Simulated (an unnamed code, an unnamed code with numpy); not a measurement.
# Carriers in GaP, part 2 of 2

Wanted: the gap, valleys, effective masses and constant-relaxation-time transport of GaP.

unnamed code; DFT LDA, scalar-relativistic, plane waves, norm-conserving pseudopotentials.

So far, gap on the ground-state mesh (eV): step 2 (a first look on a coarse mesh) 1.50; step 3 (relaxing cell and atoms, k-mesh 8×8×8, smearing width 0.02 eV) 1.44. The relaxed cell has a = 5.388 Å (conventional setting).

## Step 6: Search between mesh points

An extremum need not lie on a mesh point. Small steps around each candidate give slope and curvature, and a Newton step moves towards the true extremum.

input.yaml reads:

```yaml
crystal:
  lattice:
    - [0.0, 2.6938592258, 2.6938592258]
    - [2.6938592258, 0.0, 2.6938592258]
    - [2.6938592258, 2.6938592258, 0.0]
  atoms:
    - { symbol: Ga, position: [0.0, 0.0, 0.0] }
    - { symbol: P, position: [0.75, 0.75, 0.75] }
kpoints:
  mp_grid: { grid: [8, 8, 8] }
hamiltonian:
  xc: lda
  pseudopotentials: { kind: nc }
scf:
  occupations: { method: gaussian, width: 0.01 }
  n_extra_bands: 8
output:
  eigenvalues: true
  eigenstates:
    kpoints:
      - [0.0, 0.4375, 0.4375]
      - [0.0, 0.464563294, 0.464563294]
      - [0.027063294, 0.4375, 0.464563294]
      - [0.027063294, 0.464563294, 0.4375]
      - [0.019136639, 0.456636639, 0.475773277]
      - [-0.019136639, 0.456636639, 0.4375]
      - [0.019136639, 0.475773277, 0.456636639]
      - [-0.019136639, 0.4375, 0.456636639]
      - [0.038273277, 0.456636639, 0.456636639]
      - [0.0, 0.418363361, 0.456636639]
      - [0.0, 0.410436706, 0.410436706]
      - [-0.027063294, 0.4375, 0.410436706]
      - [-0.027063294, 0.410436706, 0.4375]
      - [-0.019136639, 0.418363361, 0.399226723]
      - [0.019136639, 0.418363361, 0.4375]
      - [-0.019136639, 0.399226723, 0.418363361]
      - [0.019136639, 0.4375, 0.418363361]
      - [-0.038273277, 0.418363361, 0.418363361]
      - [0.0, 0.456636639, 0.418363361]
checkpoint:
  read: start.run
  write: ck
  compress: false
  write_wavefunctions: false
  write_every: 100000
```

The run is started by

```bash
dft run input.yaml --threads 4 --pin off --max-ram 9216MiB --backend cpu --events-out ev --progress --plain --runs-dir out
```

The program printed:

```text
[...]
Crystal: 2 atoms, lattice volume = 39.098 Å³
Basis set: ecut = 1088.45545 eV, 3143 PW (Γ)
Bands: 17, of which v1, the nominal top of the filled ones, is band 9 counted from 1 (8 counted from 0)
Symmetry: 24 space group operations
[...]
k-points: 29 of 512 (time reversal used)
[...]
SCF iter   2: F=-2268.050177 eV  HF=-2268.050177 eV  |F-HF|=7.73e-12  |Δ(HF+E_count)|=   1.09e-8  Δρ=2.46e-7  dr2=9.62e-12  ethr=1.00e-12  ⟨swp⟩=5.5  Hψ=1832  notcnv=0
SCF 1 converged in 2 iterations: F = -2268.050177 eV  dr2 = 9.62e-12
[...]
SCF converged after 2 iterations
Free energy (F): -2268.050177 eV
[...]
Internal energy: -2268.050177 eV  (E = F + TS)
E sigma→0 (E₀):  -2268.050177 eV
Fermi energy:    8.542310 eV
[...]
--- Band table (eV; the first three rows and the last of 29) ---
  k-point 0: bands = [... 5 lower, -4.9619, 7.8233, 7.8233, 7.8233, 9.7155, 11.6108, 11.6108, 11.6108, ... 4 higher]
  k-point 1: bands = [... 5 lower, -4.7501, 6.1409, 7.5766, 7.5766, 10.2908, 11.9787, 11.9787, 12.2487, ... 4 higher]
  k-point 2: bands = [... 5 lower, -4.1484, 3.8099, 7.1190, 7.1190, 9.9345, 12.4986, 12.4986, 14.1838, ... 4 higher]
  k-point 28: bands = [... 5 lower, -1.6910, 1.0276, 4.0410, 4.1841, 12.4327, 12.7402, 13.8300, 13.8963, ... 4 higher]
```

Elapsed: 5.1 s, on 4 threads of Intel Xeon at 2.50GHz (Skylake/Cascade Lake), shared host; peak memory 0.42 GiB.

## Step 7: Locating the extrema

input.yaml, the sections that differ from step 6:

```yaml
output:
  eigenvalues: true
  eigenstates:
    kpoints:
      - [0.0, 0.430763136, 0.430763136]
      - [0.0, 0.439784234, 0.439784234]
      - [0.009021098, 0.430763136, 0.439784234]
      - [0.009021098, 0.439784234, 0.430763136]
      - [0.00637888, 0.437142016, 0.443520895]
      - [-0.00637888, 0.437142016, 0.430763136]
      - [0.00637888, 0.443520895, 0.437142016]
      - [-0.00637888, 0.430763136, 0.437142016]
      - [0.012757759, 0.437142016, 0.437142016]
      - [0.0, 0.424384257, 0.437142016]
      - [0.0, 0.421742038, 0.421742038]
      - [-0.009021098, 0.430763136, 0.421742038]
      - [-0.009021098, 0.421742038, 0.430763136]
      - [-0.00637888, 0.424384257, 0.418005377]
      - [0.00637888, 0.424384257, 0.430763136]
      - [-0.00637888, 0.418005377, 0.424384257]
      - [0.00637888, 0.430763136, 0.424384257]
      - [-0.012757759, 0.424384257, 0.424384257]
      - [0.0, 0.437142016, 0.424384257]
# crystal, kpoints, hamiltonian, scf, checkpoint: as in step 6
```

The program printed:

```text
[...]
Crystal: 2 atoms, lattice volume = 39.098 Å³
Basis set: ecut = 1088.45545 eV, 3143 PW (Γ)
Bands: 17, of which v1, the nominal top of the filled ones, is band 9 counted from 1 (8 counted from 0)
Symmetry: 24 space group operations
[...]
k-points: 29 of 512 (time reversal used)
[...]
--- Band table (eV; the first three rows and the last of 29) ---
  k-point 0: bands = [... 5 lower, -4.9619, 7.8233, 7.8233, 7.8233, 9.7155, 11.6108, 11.6108, 11.6108, ... 4 higher]
  k-point 1: bands = [... 5 lower, -4.7501, 6.1409, 7.5766, 7.5766, 10.2908, 11.9787, 11.9787, 12.2487, ... 4 higher]
  k-point 2: bands = [... 5 lower, -4.1484, 3.8099, 7.1190, 7.1190, 9.9345, 12.4986, 12.4986, 14.1838, ... 4 higher]
  k-point 28: bands = [... 5 lower, -1.6910, 1.0276, 4.0410, 4.1841, 12.4327, 12.7402, 13.8300, 13.8963, ... 4 higher]
[key lines of the parts left out:]
SCF converged after 2 iterations
Free energy (F): -2268.050177 eV
Fermi energy:    8.542310 eV
```

Run time: 5 s. Hardware: 4 threads; peak memory 0.42 GiB.

## Step 8: Curvature at the band edges

The curvature is taken from levels at small steps around each extremum, in 13 directions and at two step lengths.

input.yaml, the sections that differ from step 7:

```yaml
output:
  eigenvalues: true
  eigenstates:
    kpoints:
      - [0.0, 0.429144818, 0.429144818]
      - [0.0, 0.432574746, 0.432574746]
      - [0.003429928, 0.429144818, 0.432574746]
      - [0.003429928, 0.432574746, 0.429144818]
      - [0.002425325, 0.431570144, 0.433995469]
      - [-0.002425325, 0.431570144, 0.429144818]
      - [0.002425325, 0.433995469, 0.431570144]
      - [-0.002425325, 0.429144818, 0.431570144]
      [... 204 more points cut here ...]
# crystal, kpoints, hamiltonian, scf, checkpoint: as in step 7
```

The program printed:

```text
[...]
Crystal: 2 atoms, lattice volume = 39.098 Å³
Basis set: ecut = 1088.45545 eV, 3143 PW (Γ)
Bands: 17, of which v1, the nominal top of the filled ones, is band 9 counted from 1 (8 counted from 0)
Symmetry: 24 space group operations
[...]
k-points: 29 of 512 (time reversal used)
[...]
SCF iter   2: F=-2268.050177 eV  HF=-2268.050177 eV  |F-HF|=7.73e-12  |Δ(HF+E_count)|=   1.09e-8  Δρ=2.46e-7  dr2=9.62e-12  ethr=1.00e-12  ⟨swp⟩=5.5  Hψ=1832  notcnv=0
SCF 1 converged in 2 iterations: F = -2268.050177 eV  dr2 = 9.62e-12
[...]
SCF converged after 2 iterations
Free energy (F): -2268.050177 eV
[...]
Internal energy: -2268.050177 eV  (E = F + TS)
E sigma→0 (E₀):  -2268.050177 eV
Fermi energy:    8.542310 eV
[...]
--- Band table (eV; the first three rows and the last of 29) ---
  k-point 0: bands = [... 5 lower, -4.9619, 7.8233, 7.8233, 7.8233, 9.7155, 11.6108, 11.6108, 11.6108, ... 4 higher]
  k-point 1: bands = [... 5 lower, -4.7501, 6.1409, 7.5766, 7.5766, 10.2908, 11.9787, 11.9787, 12.2487, ... 4 higher]
  k-point 2: bands = [... 5 lower, -4.1484, 3.8099, 7.1190, 7.1190, 9.9345, 12.4986, 12.4986, 14.1838, ... 4 higher]
  k-point 28: bands = [... 5 lower, -1.6910, 1.0276, 4.0410, 4.1841, 12.4327, 12.7402, 13.8300, 13.8963, ... 4 higher]
```

Wall time 19 s (4 threads); peak memory 0.55 GiB; 67 s of CPU time.

This step gave:

```
gap                             : 1.389 eV
least direct gap at the extrema : 1.892 eV
```

Principal masses from central differences at 0.008 and 0.03 1/Å; none where several bands meet, where no mass tensor could be fitted or where the gap at the point is too small for a parabola. Band extrema:

```csv
band,point,k1,k2,k3,valleys in the zone,degeneracy,E - E_VBM (eV),direct gap there (eV),m1 (m_e),m2 (m_e),m3 (m_e),DOS mass of one valley (m_e),conductivity mass (m_e),non-parabolicity (1/eV)
conduction,Γ-X 0.86,0,0.4291,0.4291,6,1,1.389,4.129,0.221,0.221,1.1,0.378,0.302,-
conduction,L,0,0,-0.5,4,1,1.61,2.79,0.131,0.131,1.82,0.316,0.19,-
conduction,Γ,0,0,0,1,1,1.892,1.892,0.115,0.115,0.115,0.115,0.115,0.8
valence,Γ,0,0,0,1,3,0,1.892,-,-,-,-,-,-
```

Cartesian directions of the cell. Directional masses, by row:

```csv
band,point,branch from the edge,offset from the edge (eV),m along 100 (m_e),m along 010 (m_e),m along 001 (m_e),m along 110 (m_e),m along 101 (m_e),m along 011 (m_e),m along 111 (m_e)
conduction,Γ-X 0.86,1,0,1.11,0.221,0.221,0.368,0.368,0.222,0.302
conduction,L,1,0,0.19,0.19,0.19,0.345,0.131,0.131,0.147
conduction,Γ,1,0,0.115,0.115,0.115,0.115,0.115,0.115,0.115
valence,Γ,1,0,0.357,0.357,0.357,2.67,2.67,2.67,0.848
valence,Γ,2,0,0.357,0.357,0.357,0.357,0.357,0.357,0.848
valence,Γ,3,0,0.111,0.111,0.111,0.0876,0.0876,0.0876,0.0818
```

Band alignment, in eV, zero at the valence-band maximum:

```csv
,energy (eV)
conduction Γ-X 0.86,1.39
conduction L,1.61
conduction Γ,1.89
valence Γ,0.00
valence Γ,0.00
valence Γ,0.00
```

The refined gap is 1.389 eV, 49 meV under the value on the ground-state mesh, which misses an extremum. The valence top is threefold here, which spin–orbit coupling would split.

## Step 9: Transport from the interpolated bands

Boltzmann transport with one relaxation time: doping only moves the chemical potential, and τ drops out of the Seebeck and Hall coefficients.

This step: DFT LDA, scalar-relativistic, plane waves, norm-conserving pseudopotentials (unnamed code with numpy post-processing).

This step gave:

```
hole density-of-states mass at 300 K     : 1.15 m_e, all valleys
electron density-of-states mass at 300 K : 1.25 m_e, all valleys; rough where light
gap used                                 : 1.389 eV
```

Rigid bands, constant relaxation time; rows that the mesh does not resolve are left out; x, y and z agree. Transport, by row, the first 40 of 48 rows:

```csv
T (K),"doping (cm^-3, + holes)",mu - E_VBM (eV),S x (uV/K),sigma/tau x (1/(Ω m s)),kappa_e/tau x (W/(m K s)),S² sigma/tau x (W/(m K² s)),"R_H, B along z (cm³/C)",Lorenz number (1e-8 V²/K²),conductivity mass (m_e),minority/majority carriers,mean S with tau ~ 1/DOS (uV/K)
300,-1.00e21,1.637,-56,6.65e19,5.02e14,2.08e11,-0.00373,2.52,0.424,9.60e-30,-22.8
300,-3.00e20,1.505,-80.7,2.17e19,1.47e14,1.41e11,-0.0154,2.25,0.39,5.40e-27,-48.4
300,-1.00e20,1.437,-145.4,7.91e18,4.62e13,1.67e11,-0.0502,1.95,0.356,2.20e-25,-108.5
300,-3.00e19,1.391,-236.2,2.48e18,1.35e13,1.38e11,-0.171,1.81,0.341,4.30e-24,-191.4
300,-1.00e19,1.359,-326.6,8.38e17,4.46e12,8.94e10,-0.517,1.77,0.336,4.60e-23,-278.6
300,-3.00e18,1.326,-428.8,2.53e17,1.33e12,4.65e10,-1.73,1.76,0.335,5.50e-22,-379.5
300,-1.00e18,1.297,-523,8.44e16,4.44e11,2.31e10,-5.18,1.75,0.334,5.00e-21,-473.4
300,-1.00e17,1.237,-721.2,8.44e15,4.44e10,4.39e9,-51.9,1.75,0.334,5.10e-19,-671.4
300,1.00e17,0.1482,739.2,6.52e15,4.40e10,3.56e9,72.1,2.25,0.432,5.10e-19,657.1
300,1.00e18,0.0884,541.1,6.53e16,4.41e11,1.91e10,7.2,2.25,0.432,5.00e-21,459
300,3.00e18,0.0594,447.2,1.96e17,1.32e12,3.93e10,2.39,2.25,0.43,5.40e-22,365
300,1.00e19,0.0263,346,6.61e17,4.43e12,7.91e10,0.709,2.23,0.427,4.50e-23,264
300,3.00e19,-0.0074,258.4,2.02e18,1.33e13,1.35e11,0.229,2.19,0.417,4.10e-24,178.3
300,1.00e20,-0.0537,171.6,7.04e18,4.29e13,2.07e11,0.0632,2.03,0.4,2.10e-25,111.3
300,3.00e20,-0.1159,95,2.20e19,1.32e14,1.98e11,0.019,2,0.385,6.20e-27,75.4
300,1.00e21,-0.2572,38.2,6.74e19,4.80e14,9.83e10,0.00515,2.38,0.418,7.80e-30,19.3
600,-1.00e21,1.623,-105,6.83e19,1.01e15,7.54e11,-0.00393,2.46,0.412,2.40e-15,-53.2
600,-3.00e20,1.484,-157.7,2.12e19,2.99e14,5.27e11,-0.0146,2.35,0.399,1.20e-13,-101
600,-1.00e20,1.399,-233.5,7.36e18,9.52e13,4.02e11,-0.0466,2.16,0.383,1.80e-12,-177.7
600,-3.00e19,1.326,-330.5,2.25e18,2.80e13,2.46e11,-0.159,2.07,0.375,2.50e-11,-274.1
600,-1.00e19,1.267,-423.2,7.56e17,9.25e12,1.35e11,-0.48,2.04,0.373,2.30e-10,-366.4
600,-3.00e18,1.203,-526.2,2.27e17,2.77e12,6.30e10,-1.6,2.03,0.372,2.70e-9,-469.3
600,-1.00e18,1.146,-620.7,7.58e16,9.23e11,2.92e10,-4.81,2.03,0.372,2.40e-8,-563.8
600,-1.00e17,1.027,-819,7.59e15,9.23e10,5.09e9,-48.1,2.03,0.371,2.40e-6,-762.1
600,1.00e17,0.3581,832.3,6.98e15,7.40e10,4.84e9,60.7,1.77,0.404,2.40e-6,769.9
600,1.00e18,0.2389,633.9,6.98e16,7.39e11,2.81e10,6.06,1.76,0.404,2.40e-8,571.7
600,3.00e18,0.1818,539.3,2.10e17,2.22e12,6.10e10,2.02,1.76,0.403,2.70e-9,477.4
600,1.00e19,0.1185,436,6.99e17,7.39e12,1.33e11,0.604,1.76,0.403,2.30e-10,375.1
600,3.00e19,0.0587,342.4,2.10e18,2.22e13,2.47e11,0.199,1.76,0.402,2.50e-11,284.4
600,1.00e20,-0.0136,241.7,7.07e18,7.49e13,4.13e11,0.0582,1.77,0.399,1.80e-12,192.9
600,3.00e20,-0.0974,153.8,2.12e19,2.36e14,5.02e11,0.0185,1.85,0.398,1.20e-13,119.8
600,1.00e21,-0.2484,76.7,6.63e19,8.76e14,3.90e11,0.00514,2.2,0.425,1.90e-15,46.6
900,-1.00e21,1.601,-146.7,6.97e19,1.47e15,1.50e12,-0.00403,2.35,0.404,2.20e-10,-85.1
900,-3.00e20,1.446,-218.7,2.11e19,4.50e14,1.01e12,-0.0141,2.37,0.401,5.40e-9,-148.4
900,-1.00e20,1.34,-301.1,7.15e18,1.49e14,6.48e11,-0.0439,2.31,0.394,6.30e-8,-230.3
900,-3.00e19,1.239,-400.2,2.16e18,4.44e13,3.47e11,-0.148,2.28,0.391,7.80e-7,-329.3
900,-1.00e19,1.151,-493.5,7.23e17,1.48e13,1.76e11,-0.447,2.27,0.39,7.20e-6,-422.6
900,-3.00e18,1.057,-596.6,2.17e17,4.49e12,7.73e10,-1.49,2.3,0.389,8.10e-5,-525.8
900,-1.00e18,0.9719,-689.9,7.25e16,1.66e12,3.45e10,-4.47,2.54,0.389,7.30e-4,-619
900,-1.00e17,0.7983,-769.2,8.21e15,1.76e12,4.86e9,-34.5,23.8,-,0.064,-699.8
```

Mean of the diagonal. Table of Seebeck coefficient by p-type doping:

```csv
p-type doping (cm^-3),300 K (μV/K),600 K (μV/K),900 K (μV/K)
1.0e17,739,832,748
1.0e18,541,634,680
3.0e18,447,539,586
1.0e19,346,436,483
3.0e19,258,342,389
1.0e20,172,242,287
3.0e20,95,154,196
1.0e21,38.2,76.7,111
```

The density of states has structure finer than the step of the table below, so its rows give means over 0.1 eV, whole bins alone (the curve runs from -1.5 to 2.88 eV). Peaks (eV: height): -1.28: 1.32, 2.68: 1.90, 2.86: 1.80.

Table of density of states by energy, zero at the valence-band maximum; means over each step:

energy (eV), density of states (states/eV/cell) and a bar:
```
     -1.4       1.24 #####################
     -1.3       1.20 #####################
     -1.2       1.18 ####################
     -1.1       0.92 ################
     -1.0       0.77 #############
     -0.9       0.65 ###########
     -0.8       0.57 ##########
     -0.7       0.50 #########
     -0.6       0.44 #######
     -0.5       0.38 #######
     -0.4       0.32 ######
     -0.3       0.26 ####
     -0.2       0.20 ###
     -0.1       0.15 ###
      0.0       0.02 
      0.1       0.00 
      0.2       0.00 
      0.3       0.00 
      0.4       0.00 
      0.5       0.00 
      0.6       0.00 
      0.7       0.00 
      0.8       0.00 
      0.9       0.00 
      1.0       0.00 
      1.1       0.00 
      1.2       0.00 
      1.3       0.00 
      1.4       0.04 #
      1.5       0.14 ##
      1.6       0.23 ####
      1.7       0.37 ######
      1.8       0.46 ########
      1.9       0.56 ##########
      2.0       0.65 ###########
      2.1       0.74 #############
      2.2       0.85 ###############
      2.3       0.96 #################
      2.4       1.10 ###################
      2.5       1.27 ######################
      2.6       1.49 ##########################
      2.7       1.75 ##############################
      2.8       1.71 #############################
```

Settings: bands on 16×16×16 points, 940 star functions (5 a point), sums on 99×99×99; no shift of the gap.

The thermal density-of-states mass of electrons, 1.2 mₑ, agrees with 1.2 mₑ from the curvature and the valley count.

## Step 10: Summary of results

```
gap                                                      : 1.389 eV, indirect
valence-band maximum                                     : Γ
conduction-band minimum                                  : Γ–X at 0.86
electron masses (mₑ)                                     : 0.221, 0.221, 1.1
electron valleys                                         : 6
hole masses along [100], from the top branch down (mₑ)   : 0.357, 0.357, 0.111
hole masses along [111], from the top branch down (mₑ)   : 0.848, 0.848, 0.0818
Seebeck coefficient at 300 K, n-type 1e19 cm⁻³ (x, y, z) : -327, -327, -327 µV/K
Seebeck coefficient at 300 K, p-type 1e19 cm⁻³ (x, y, z) : 346, 346, 346 µV/K
```

What this shows: GaP has an indirect gap of 1.39 eV at this level, from Γ to Γ–X at 0.86, with conductivity masses of 0.30 mₑ (from the curvature) for electrons and 0.43 mₑ (thermal average) for holes. The conduction valley is strongly anisotropic: its heaviest mass is 5.0 times its lightest. A second conduction valley lies only 0.221 eV higher and fills at high doping or temperature. The valence top is 3-fold degenerate, so holes have several branches whose masses depend on direction. Spin–orbit coupling, left out here, would split a branch off, which lowers the hole density of states and the p-type Seebeck coefficient. At 1e20 cm⁻³ and 300 K the power factor over τ is larger for holes, by a factor of 1.2; equal relaxation times are assumed, which favours heavy bands. Between 1e17 and 1e18 cm⁻³ the Seebeck coefficient of holes falls by 198 µV/K, the (k/e) ln 10 = 198 µV/K a decade of a non-degenerate gas. At 300 K and 1e18 cm⁻³ the holes give a Lorenz number of 2.25e-8 V²/K², against 1.86e-8 for one parabolic band: non-parabolic or further bands raise it, and so does an edge that the interpolation resolves poorly, so the value is rough. Semilocal functionals usually give gaps that are too small, and light masses that are too light along with them. Spin–orbit coupling is left out, which can shift and split bands of the heavier elements.

[Launcher and loader lines and one remark on files are left out of these logs.]

[Logs are printed without paths, hosts, clocks, repeated set-up lines and the standing remarks that a program may print on its own settings, such as how far it seeks lower states.]

[Hosts, paths, dates, database ids (printed as entryN), source tags and the programs' standing remarks are cut or masked in the printed files.]
